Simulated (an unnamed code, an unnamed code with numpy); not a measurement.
# AlGaP2: doping and the phonons, part 2 of 2

Wanted: phonon shifts of AlGaP2 against carrier density. The cell was relaxed beforehand at this level; its volume lies 0.4 % under that of the starting entry.

unnamed code; DFT PBEsol, scalar-relativistic, plane waves, PAW.

So far. Step 2 (Tight relaxation): Little changed from the start: no atom moved by 0.005 Å and no cell edge by 0.1 %. The relaxed cell has a = 3.859, c = 5.452 Å (conventional setting).

## 7. Self-consistent run, charge -0.04 e/cell

The input, input.yaml:

```yaml
crystal:
  lattice:
    - [3.8590823441, 0.0, 0.0]
    - [0.0, 3.8590823441, 0.0]
    - [0.0, 0.0, 5.4523478643]
  atoms:
    - { symbol: Al, position: [0.5, 0.5, 0.5] }
    - { symbol: Ga, position: [0.0, 0.0, 0.0] }
    - { symbol: P, position: [0.0, 0.5, 0.2496783549] }
    - { symbol: P, position: [0.5, 0.0, 0.7503216451] }
total_charge: -0.04
kpoints:
  mp_grid: { grid: [10, 10, 6] }
hamiltonian:
  xc: pbesol
scf:
  occupations: { method: fermi_dirac, width: 0.1 }
  n_extra_bands: 10
output:
  forces: true
  stress: true
  eigenvalues: true
  populations: true
```

Started as:

```
$ dft run input.yaml --threads 4 --pin off --max-ram 8192MiB --backend cpu --events-out ev --progress --plain --runs-dir out
```

Numbers of over 12 decimals in the logs are rounded to 6 here.

The log of the run:

```text
[...]
Crystal: 4 atoms, lattice volume = 81.199 Å³
Basis set: ecut = 420 eV, 1611 PW (Γ), exchange–correlation on 54×54×80 points (8 copies of the dense FFT grid, shifted against one another)
Bands: 24, of which v1, the nominal top of the filled ones, is band 13 counted from 1 (12 counted from 0)
Symmetry: 8 space group operations
[...]
k-points: 84 of 600 (time reversal used)
[...]
k-point 2: bands = [... 9 lower, 3.9667, 4.0428, 5.1076, 5.1076, 7.7955, 8.8646, 9.1192, 10.1599, ... 7 higher]
  k-point 83: bands = [... 9 lower, 2.4445, 2.6685, 2.8098, 2.8098, 10.3497, 10.3497, 11.0688, 11.6292, ... 7 higher]
--- Löwdin populations: 4 sites ---
  site symbol       q [e]
     0     Al      2.6379
     1     Ga     12.9815
     2      P      5.1537
     3      P      5.1537
  spilling = 0.004349 (of n_electrons = 26.040000)
[key lines of the parts left out:]
SCF converged after 8 iterations
Free energy (F): -5749.480419 eV
Fermi energy:    7.535378 eV
P = ⅓ Tr σ = -0.2252 GPa (-2.252 kbar)
```

Elapsed: 10 s, on 4 threads of Arm Neoverse N1, shared host; peak memory 0.5 GiB; 38 s of CPU time.

## 8. Phonons, charge -0.04 e/cell

Changes to input.yaml since step 7:

```diff
@@ -19,5 +19,4 @@
 output:
-  forces: true
-  stress: true
   eigenvalues: true
-  populations: true
+phonons:
+  method: dfpt
```

The log of the run:

```text
[...]
Crystal: 4 atoms, lattice volume = 81.199 Å³
Basis set: ecut = 420 eV, 1611 PW (Γ), exchange–correlation on 54×54×80 points (8 copies of the dense FFT grid, shifted against one another)
Bands: 24, of which v1, the nominal top of the filled ones, is band 13 counted from 1 (12 counted from 0)
Symmetry: 8 space group operations
k-points: 144 of 600 (irreducible under 4 space group operations, time reversal used)
[...]
k-point 1: bands = [... 9 lower, 3.6620, 5.2513, 5.6973, 5.6973, 7.4991, 8.1754, 9.2910, 9.8112, ... 7 higher]
  k-point 2: bands = [... 9 lower, 3.9667, 4.0428, 5.1076, 5.1076, 7.7955, 8.8646, 9.1192, 10.1599, ... 7 higher]
  k-point 143: bands = [... 9 lower, 2.4445, 2.6685, 2.8098, 2.8098, 10.3497, 10.3497, 11.0688, 11.6292, ... 7 higher]
[...]
ASR residual: 5.780e-5 → 0.000e0 eV/Å²; symmetrization residual: 3.098e-6 eV/Å²
  ASR residual per site (eV/Å²): 5.78e-5 6.47e-6 8.04e-6 8.04e-6
[...]
[key lines of the parts left out:]
SCF converged after 11 iterations
Free energy (F): -5749.480419 eV
Fermi energy:    7.535370 eV
```

The job ended after 84 s (4 threads; peak memory 1 GiB; 5.3 min of CPU time).

## 9. Ground state, charge 0 e/cell

Changes to input.yaml since step 8:

```diff
@@ -10,3 +10,2 @@
     - { symbol: P, position: [0.5, 0.0, 0.7503216451] }
-total_charge: -0.04
 kpoints:
@@ -19,4 +18,5 @@
 output:
+  forces: true
+  stress: true
   eigenvalues: true
-phonons:
-  method: dfpt
+  populations: true
```

The log of the run:

```text
[...]
Crystal: 4 atoms, lattice volume = 81.199 Å³
Basis set: ecut = 420 eV, 1611 PW (Γ), exchange–correlation on 54×54×80 points (8 copies of the dense FFT grid, shifted against one another)
Bands: 23, of which v1, the nominal top of the filled ones, is band 13 counted from 1 (12 counted from 0)
Symmetry: 8 space group operations
[...]
k-points: 84 of 600 (time reversal used)
[...]
k-point 2: bands = [... 9 lower, 3.9754, 4.0512, 5.1158, 5.1158, 7.8086, 8.8774, 9.1305, 10.1717, ... 6 higher]
  k-point 83: bands = [... 9 lower, 2.4532, 2.6803, 2.8202, 2.8202, 10.3642, 10.3642, 11.0754, 11.6396, ... 6 higher]
--- Löwdin populations: 4 sites ---
  site symbol       q [e]
     0     Al      2.6274
     1     Ga     12.9683
     2      P      5.1480
     3      P      5.1480
  spilling = 0.004167 (of n_electrons = 26.000000)
[key lines of the parts left out:]
SCF converged after 7 iterations
Free energy (F): -5749.776908 eV
Fermi energy:    6.739397 eV
P = ⅓ Tr σ = -0.0019 GPa (-0.019 kbar)
```

The job ended after 9.3 s (4 threads; peak memory 0.49 GiB).

At this level the gap is 1.48 eV on the k-mesh of the self-consistent run, which can miss the band edges.

## 10. Phonons, charge 0 e/cell

Changes to input.yaml since step 9:

```diff
@@ -18,5 +18,4 @@
 output:
-  forces: true
-  stress: true
   eigenvalues: true
-  populations: true
+phonons:
+  method: dfpt
```

The log of the run:

```text
[...]
Crystal: 4 atoms, lattice volume = 81.199 Å³
Basis set: ecut = 420 eV, 1611 PW (Γ), exchange–correlation on 54×54×80 points (8 copies of the dense FFT grid, shifted against one another)
Bands: 23, of which v1, the nominal top of the filled ones, is band 13 counted from 1 (12 counted from 0)
Symmetry: 8 space group operations
k-points: 144 of 600 (irreducible under 4 space group operations, time reversal used)
[...]
k-point 1: bands = [... 9 lower, 3.6707, 5.2595, 5.7054, 5.7054, 7.5132, 8.1881, 9.3023, 9.8215, ... 6 higher]
  k-point 2: bands = [... 9 lower, 3.9754, 4.0512, 5.1158, 5.1158, 7.8086, 8.8774, 9.1305, 10.1717, ... 6 higher]
  k-point 143: bands = [... 9 lower, 2.4532, 2.6803, 2.8202, 2.8202, 10.3641, 10.3641, 11.0754, 11.6396, ... 6 higher]
[...]
ASR residual: 5.335e-5 → 0.000e0 eV/Å²; symmetrization residual: 3.046e-6 eV/Å²
  ASR residual per site (eV/Å²): 5.34e-5 1.18e-5 4.01e-6 4.01e-6
[...]
[key lines of the parts left out:]
SCF converged after 10 iterations
Free energy (F): -5749.776908 eV
Fermi energy:    6.739385 eV
```

The job ended after 78 s (4 threads; peak memory 1 GiB; 4.9 min of CPU time).

## 11. Self-consistent run, charge 0.04 e/cell

Changes to input.yaml since step 10:

```diff
@@ -10,2 +10,3 @@
     - { symbol: P, position: [0.5, 0.0, 0.7503216451] }
+total_charge: 0.04
 kpoints:
@@ -18,4 +19,5 @@
 output:
+  forces: true
+  stress: true
   eigenvalues: true
-phonons:
-  method: dfpt
+  populations: true
```

The log of the run:

```text
[...]
Crystal: 4 atoms, lattice volume = 81.199 Å³
Basis set: ecut = 420 eV, 1611 PW (Γ), exchange–correlation on 54×54×80 points (8 copies of the dense FFT grid, shifted against one another)
Bands: 23, of which v1, the nominal top of the filled ones, is band 13 counted from 1 (12 counted from 0)
Symmetry: 8 space group operations
[...]
k-points: 84 of 600 (time reversal used)
[...]
k-point 2: bands = [... 9 lower, 3.9725, 4.0470, 5.1111, 5.1111, 7.8161, 8.8840, 9.1360, 10.1717, ... 6 higher]
  k-point 83: bands = [... 9 lower, 2.4537, 2.6803, 2.8217, 2.8217, 10.3691, 10.3691, 11.0724, 11.6388, ... 6 higher]
--- Löwdin populations: 4 sites ---
  site symbol       q [e]
     0     Al      2.6211
     1     Ga     12.9607
     2      P      5.1351
     3      P      5.1351
  spilling = 0.004155 (of n_electrons = 25.960000)
[key lines of the parts left out:]
SCF converged after 8 iterations
Free energy (F): -5750.019547 eV
Fermi energy:    5.942370 eV
P = ⅓ Tr σ = 0.1464 GPa (1.464 kbar)
```

Elapsed: 9.9 s, on 4 threads; peak memory 0.5 GiB; 38 s of CPU time.

## 12. Phonons, charge 0.04 e/cell

Changes to input.yaml since step 11:

```diff
@@ -19,5 +19,4 @@
 output:
-  forces: true
-  stress: true
   eigenvalues: true
-  populations: true
+phonons:
+  method: dfpt
```

The log of the run:

```text
[...]
Crystal: 4 atoms, lattice volume = 81.199 Å³
Basis set: ecut = 420 eV, 1611 PW (Γ), exchange–correlation on 54×54×80 points (8 copies of the dense FFT grid, shifted against one another)
Bands: 23, of which v1, the nominal top of the filled ones, is band 13 counted from 1 (12 counted from 0)
Symmetry: 8 space group operations
k-points: 144 of 600 (irreducible under 4 space group operations, time reversal used)
[...]
k-point 1: bands = [... 9 lower, 3.6682, 5.2542, 5.6991, 5.6991, 7.5218, 8.1943, 9.3013, 9.8260, ... 6 higher]
  k-point 2: bands = [... 9 lower, 3.9725, 4.0470, 5.1111, 5.1111, 7.8161, 8.8840, 9.1360, 10.1716, ... 6 higher]
  k-point 143: bands = [... 9 lower, 2.4537, 2.6803, 2.8217, 2.8217, 10.3691, 10.3691, 11.0724, 11.6388, ... 6 higher]
[...]
ASR residual: 5.706e-5 → 0.000e0 eV/Å²; symmetrization residual: 3.602e-6 eV/Å²
  ASR residual per site (eV/Å²): 5.71e-5 1.71e-5 1.38e-5 1.38e-5
[...]
[key lines of the parts left out:]
SCF converged after 11 iterations
Free energy (F): -5750.019547 eV
Fermi energy:    5.942369 eV
```

Wall time 77 s (4 threads); peak memory 0.99 GiB.

## 13. Ground state, charge 0.16 e/cell

Changes to input.yaml since step 12:

```diff
@@ -10,3 +10,3 @@
     - { symbol: P, position: [0.5, 0.0, 0.7503216451] }
-total_charge: 0.04
+total_charge: 0.16
 kpoints:
@@ -19,4 +19,5 @@
 output:
+  forces: true
+  stress: true
   eigenvalues: true
-phonons:
-  method: dfpt
+  populations: true
```

The log of the run:

```text
[...]
Crystal: 4 atoms, lattice volume = 81.199 Å³
Basis set: ecut = 420 eV, 1611 PW (Γ), exchange–correlation on 54×54×80 points (8 copies of the dense FFT grid, shifted against one another)
Bands: 23, of which v1, the nominal top of the filled ones, is band 13 counted from 1 (12 counted from 0)
Symmetry: 8 space group operations
[...]
k-points: 84 of 600 (time reversal used)
[...]
k-point 2: bands = [... 9 lower, 3.9647, 4.0341, 5.0979, 5.0979, 7.8390, 8.9038, 9.1531, 10.1718, ... 6 higher]
  k-point 83: bands = [... 9 lower, 2.4560, 2.6813, 2.8258, 2.8258, 10.3844, 10.3844, 11.0640, 11.6368, ... 6 higher]
--- Löwdin populations: 4 sites ---
  site symbol       q [e]
     0     Al      2.6013
     1     Ga     12.9372
     2      P      5.0974
     3      P      5.0974
  spilling = 0.004129 (of n_electrons = 25.840000)
[key lines of the parts left out:]
SCF converged after 8 iterations
Free energy (F): -5750.714910 eV
Fermi energy:    5.683710 eV
P = ⅓ Tr σ = 0.6194 GPa (6.194 kbar)
```

It took 10 s on 4 threads; peak memory 0.5 GiB; 38 s of CPU time.

## 14. Phonons, charge 0.16 e/cell

Changes to input.yaml since step 13:

```diff
@@ -19,5 +19,4 @@
 output:
-  forces: true
-  stress: true
   eigenvalues: true
-  populations: true
+phonons:
+  method: dfpt
```

The log of the run:

```text
[...]
Crystal: 4 atoms, lattice volume = 81.199 Å³
Basis set: ecut = 420 eV, 1611 PW (Γ), exchange–correlation on 54×54×80 points (8 copies of the dense FFT grid, shifted against one another)
Bands: 23, of which v1, the nominal top of the filled ones, is band 13 counted from 1 (12 counted from 0)
Symmetry: 8 space group operations
k-points: 144 of 600 (irreducible under 4 space group operations, time reversal used)
[...]
k-point 1: bands = [... 9 lower, 3.6614, 5.2381, 5.6815, 5.6815, 7.5474, 8.2131, 9.2988, 9.8406, ... 6 higher]
  k-point 2: bands = [... 9 lower, 3.9647, 4.0341, 5.0979, 5.0979, 7.8389, 8.9038, 9.1531, 10.1718, ... 6 higher]
  k-point 143: bands = [... 9 lower, 2.4559, 2.6814, 2.8258, 2.8258, 10.3844, 10.3844, 11.0639, 11.6369, ... 6 higher]
[...]
ASR residual: 4.914e-5 → 0.000e0 eV/Å²; symmetrization residual: 3.718e-6 eV/Å²
  ASR residual per site (eV/Å²): 4.91e-5 8.83e-6 2.73e-6 2.73e-6
[...]
[key lines of the parts left out:]
SCF converged after 12 iterations
Free energy (F): -5750.714910 eV
Fermi energy:    5.683718 eV
```

The job ended after 78 s (4 threads; peak memory 0.99 GiB).

## 15. Ground state, charge 0.4 e/cell

Changes to input.yaml since step 14:

```diff
@@ -10,3 +10,3 @@
     - { symbol: P, position: [0.5, 0.0, 0.7503216451] }
-total_charge: 0.16
+total_charge: 0.4
 kpoints:
@@ -19,4 +19,5 @@
 output:
+  forces: true
+  stress: true
   eigenvalues: true
-phonons:
-  method: dfpt
+  populations: true
```

The log of the run:

```text
[...]
Crystal: 4 atoms, lattice volume = 81.199 Å³
Basis set: ecut = 420 eV, 1611 PW (Γ), exchange–correlation on 54×54×80 points (8 copies of the dense FFT grid, shifted against one another)
Bands: 23, of which v1, the nominal top of the filled ones, is band 13 counted from 1 (12 counted from 0)
Symmetry: 8 space group operations
[...]
k-points: 84 of 600 (time reversal used)
[...]
k-point 2: bands = [... 9 lower, 3.9504, 4.0094, 5.0733, 5.0733, 7.8846, 8.9429, 9.1880, 10.1733, ... 6 higher]
  k-point 83: bands = [... 9 lower, 2.4619, 2.6846, 2.8337, 2.8337, 10.4161, 10.4161, 11.0488, 11.6339, ... 6 higher]
--- Löwdin populations: 4 sites ---
  site symbol       q [e]
     0     Al      2.5590
     1     Ga     12.8891
     2      P      5.0234
     3      P      5.0234
  spilling = 0.004104 (of n_electrons = 25.600000)
[key lines of the parts left out:]
SCF converged after 9 iterations
Free energy (F): -5752.043682 eV
Fermi energy:    5.409305 eV
P = ⅓ Tr σ = 1.6417 GPa (16.417 kbar)
```

The job ended after 10 s (4 threads; peak memory 0.51 GiB; 40 s of CPU time).

## 16. Phonons, charge 0.4 e/cell

Changes to input.yaml since step 15:

```diff
@@ -19,5 +19,4 @@
 output:
-  forces: true
-  stress: true
   eigenvalues: true
-  populations: true
+phonons:
+  method: dfpt
```

The log of the run:

```text
[...]
Crystal: 4 atoms, lattice volume = 81.199 Å³
Basis set: ecut = 420 eV, 1611 PW (Γ), exchange–correlation on 54×54×80 points (8 copies of the dense FFT grid, shifted against one another)
Bands: 23, of which v1, the nominal top of the filled ones, is band 13 counted from 1 (12 counted from 0)
Symmetry: 8 space group operations
k-points: 144 of 600 (irreducible under 4 space group operations, time reversal used)
[...]
k-point 1: bands = [... 9 lower, 3.6492, 5.2070, 5.6483, 5.6483, 7.5982, 8.2508, 9.2956, 9.8704, ... 6 higher]
  k-point 2: bands = [... 9 lower, 3.9503, 4.0094, 5.0733, 5.0733, 7.8846, 8.9429, 9.1880, 10.1733, ... 6 higher]
  k-point 143: bands = [... 9 lower, 2.4619, 2.6847, 2.8337, 2.8337, 10.4161, 10.4161, 11.0487, 11.6339, ... 6 higher]
[...]
ASR residual: 3.832e-5 → 0.000e0 eV/Å²; symmetrization residual: 3.809e-6 eV/Å²
  ASR residual per site (eV/Å²): 3.83e-5 3.52e-5 4.98e-6 4.98e-6
[...]
[key lines of the parts left out:]
SCF converged after 12 iterations
Free energy (F): -5752.043682 eV
Fermi energy:    5.409290 eV
```

The job ended after 79 s (4 threads; peak memory 0.98 GiB).

## 17. The series

This step: DFT PBEsol, scalar-relativistic, plane waves, PAW (unnamed code with numpy post-processing).

At the cell of the ground state; adiabatic phonons, no LO-TO term. Series, by row:

```
cell charge x on a uniform background (positive: holes) (e/cell)  carriers (cm^-3)  pressure change (GPa)  gap between the band sets (eV)  Fermi level - valence top (eV)  largest force component (eV/Å)  highest Γ mode (cm⁻¹)  lowest optical Γ mode (cm⁻¹)  lowest mode off Γ (cm⁻¹)
                                                            -0.4           4.93e21                 -1.847                           1.407                           2.089                          0.1445                  413.1                         106.6                         -
                                                           -0.16           1.97e21                 -0.822                           1.447                           1.826                          0.0595                  422.4                         113.3                         -
                                                           -0.04           4.93e20                 -0.224                           1.469                           1.561                          0.0138                  429.7                         116.4                         -
                                                               0                 0                 -0.001                           1.477                               -                               0                  433.6                         117.6                         -
                                                            0.04           4.93e20                  0.148                           1.494                         -0.0329                           0.013                  427.8                         117.5                         -
                                                            0.16           1.97e21                  0.621                           1.545                         -0.2711                          0.0493                  420.3                           116                         -
                                                             0.4           4.93e21                  1.643                           1.645                         -0.5069                          0.1073                  412.9                         110.8                         -
```

The frequency by cell charge x on a uniform background (positive: holes):

```
cell charge x on a uniform background (positive: holes) (e/cell)  highest Γ mode (cm⁻¹)  lowest optical Γ mode (cm⁻¹)
                                                          -0.400                    413                           107
                                                          -0.160                    422                           113
                                                          -0.040                    430                           116
                                                           0.000                    434                           118
                                                           0.040                    428                           118
                                                           0.160                    420                           116
                                                           0.400                    413                           111
```

## 18. Outcome

* cell charge x on a uniform background (positive: holes) (e/cell), first and last: -0.4 and 0.4
* pressure change (GPa), first and last: -1.847 and 1.643
* gap between the band sets (eV), first and last: 1.407 and 1.645
* Fermi level - valence top (eV), first and last: 2.089 and -0.5069
* largest force component (eV/Å), first and last: 0.1445 and 0.1073
* highest Γ mode (cm⁻¹), first and last: 413.1 and 412.9
* lowest optical Γ mode (cm⁻¹), first and last: 106.6 and 110.8

What this shows: With electrons at 4.9e21 cm⁻³ the highest zone-centre frequency falls by 4.7 %. With holes at 4.9e21 cm⁻³ the highest zone-centre frequency falls by 4.8 %. The highest zone-centre frequency goes from 434 to 413 cm⁻¹ at the last point. Frequencies are ranked by size, not followed by pattern, so where modes cross a single mode can soften far more than these figures show. In the members of the series only the zone centre was solved for the phonons. The ions stay at the places of the neutral crystal. The added charge is neutralised by a uniform background, so no dopant atoms are present, and the pressure of such a cell depends on that convention. Spin–orbit coupling is left out, which can shift and split bands of the heavier elements.

[Launcher and loader lines and one remark on files are left out of these logs.]

[Logs are printed without paths, hosts, clocks, repeated set-up lines and the standing remarks that a program may print on its own settings, such as how far it seeks lower states.]

[Hosts, paths, dates, database ids (printed as entryN), source tags and the programs' standing remarks are cut or masked in the printed files.]
